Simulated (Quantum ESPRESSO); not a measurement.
The system is Al (Fm-3m), space group Fm-3m.

The structure is cubic, space group Fm-3m (No. 225). The conventional cell has a = 4.012 Å, b = 4.012 Å, c = 4.012 Å, α = 90.00°, β = 90.00°, γ = 90.00°. Nearest to Al lie 12 Al at 2.84 Å.

```
Al
1.0
     0.00000    2.00624    2.00624
     2.00624    0.00000    2.00624
     2.00624    2.00624    0.00000
Al
1
Direct
  0.00000 0.00000 0.00000
```

Method: DFT PBEsol, scalar-relativistic, plane waves, PseudoDojo 0.4.1 norm-conserving pseudopotentials (Quantum ESPRESSO 7.5). Run with cutoff 544.2 eV, cold occupations, smearing width 0.2721 eV, n Wannier 4, projections Al: s;p, frozen window top 5 eV over the Fermi level, coarse k mesh 12×12×12, 4×4×4 q-mesh, 16×16×16 k-mesh, fine q mesh 16×16×16, fine mesh 32×32×32, delta width 0.1 eV, window 0.41 eV. The last refinement of the mesh moved the resistivity by 16 %, so it is not converged, and no rank of the meshes against a measured value means much. The q mesh of ph.x (4×4×4), the k mesh and smearing of the ground state (16×16×16) and EPW's coarse k mesh (12×12×12) were not varied. Only scattering by harmonic phonons counts; impurities, grain boundaries and thermal expansion are left out, and μ* is typed.

Predict the a2F against phonon energy.

λ = 2∫α²F(ω)/ω dω weights soft modes most: the lower half of the spectrum holds 12 % of the area but 23 % of λ. Twice the integral of α²F/ω over this curve gives λ = 0.45, half of it from below 28.6 meV. Distinct peaks of the a2F stand at 24.6, 28.2, 33.2 and 36.5 meV; the one at 36.5 meV is strongest.

The a2F by phonon energy; read off at these points:

```
phonon energy (meV)      a2F
                3.0   3.0e-5
                4.0  0.00483
                5.0  0.00190
                6.0  0.00140
                7.0   0.0162
                8.0   0.0344
                9.0  0.00989
               10.0   0.0229
               11.0   0.0390
               12.0   0.0231
               13.0   0.0371
               14.0   0.0376
               15.0   0.0542
               16.0   0.0408
               17.0   0.0614
               18.0    0.125
               19.0    0.132
               20.0    0.143
               21.0    0.151
               22.0    0.179
               23.0    0.162
               24.0    0.211
               24.6    0.253
               25.0    0.237
               26.0    0.185
               27.0    0.171
               28.0    0.223
               28.2    0.236
               29.0    0.127
               30.0    0.233
               31.0    0.166
               32.0    0.203
               33.0    0.270
               33.2    0.282
               34.0    0.191
               35.0    0.332
               36.0    0.616
               36.5    0.705
               37.0    0.671
               38.0    0.571
               39.0    0.277
               40.0    0.164
               41.0   0.0231
               42.0        0
```

Wall times in the study that this comes from, which may hold more runs than are used here (PBEsol, Al, 1 atom, cutoff 544.2 eV), all on 8 MPI ranks of Arm Neoverse N1, shared host:

| program | run | k-mesh | q-mesh | fine q-mesh | dense mesh | runs | wall time |
| --- | --- | --- | --- | --- | --- | --- | --- |
| Quantum ESPRESSO's pw.x | cell relaxation | 16×16×16 | – | – | – | 1 | 6.9 s |
| Quantum ESPRESSO's pw.x | SCF | 16×16×16 | – | – | – | 1 | 2.4 s |
| Quantum ESPRESSO's ph.x | phonons by linear response | 16×16×16 | 4×4×4 | – | – | 1 | 3.8 min |
| Quantum ESPRESSO's pw.x | bands at fixed density | – | – | – | – | 1 | 2 s |
| Quantum ESPRESSO's pw.x | states at fixed density | 12×12×12 | – | – | – | 1 | 44 s |
| Quantum ESPRESSO's epw.x | Wannier functions and couplings on the coarse meshes | 12×12×12 | 4×4×4 | – | – | 1 | 7.5 min |
| Quantum ESPRESSO's epw.x | Eliashberg function and coupling | 12×12×12 | 4×4×4 | 10×10×10 | 20×20×20 | 1 | 96 s |
| Quantum ESPRESSO's epw.x | resistivity from the Boltzmann equation | 12×12×12 | 4×4×4 | 12×12×12 | 24×24×24 | 1 | 98 s |
| Quantum ESPRESSO's epw.x | resistivity from the Boltzmann equation | 12×12×12 | 4×4×4 | 16×16×16 | 32×32×32 | 1 | 5.6 min |
| Quantum ESPRESSO's epw.x | Eliashberg function and coupling | 12×12×12 | 4×4×4 | 16×16×16 | 32×32×32 | 2 | 8.2 to 8.4 min each |
| Quantum ESPRESSO's epw.x | resistivity from the Boltzmann equation | 12×12×12 | 4×4×4 | 20×20×20 | 40×40×40 | 1 | 18 min |
| Quantum ESPRESSO's epw.x | Eliashberg function and coupling | 12×12×12 | 4×4×4 | 20×20×20 | 40×40×40 | 1 | 23 min |
| Quantum ESPRESSO's epw.x | resistivity from the Boltzmann equation | 12×12×12 | 4×4×4 | 24×24×24 | 48×48×48 | 1 | 47 min |

Each time is that of one step. Some steps read the files of earlier runs, which need not all be listed here.

[The logs of pw.x and epw.x are selected lines.]

[Logs are printed without paths, hosts, clocks, repeated set-up lines and the standing remarks that a program may print on its own settings, such as how far it seeks lower states.]

[Hosts, paths, dates, database ids (printed as entryN), source tags and the programs' standing remarks are cut or masked in the printed files.]
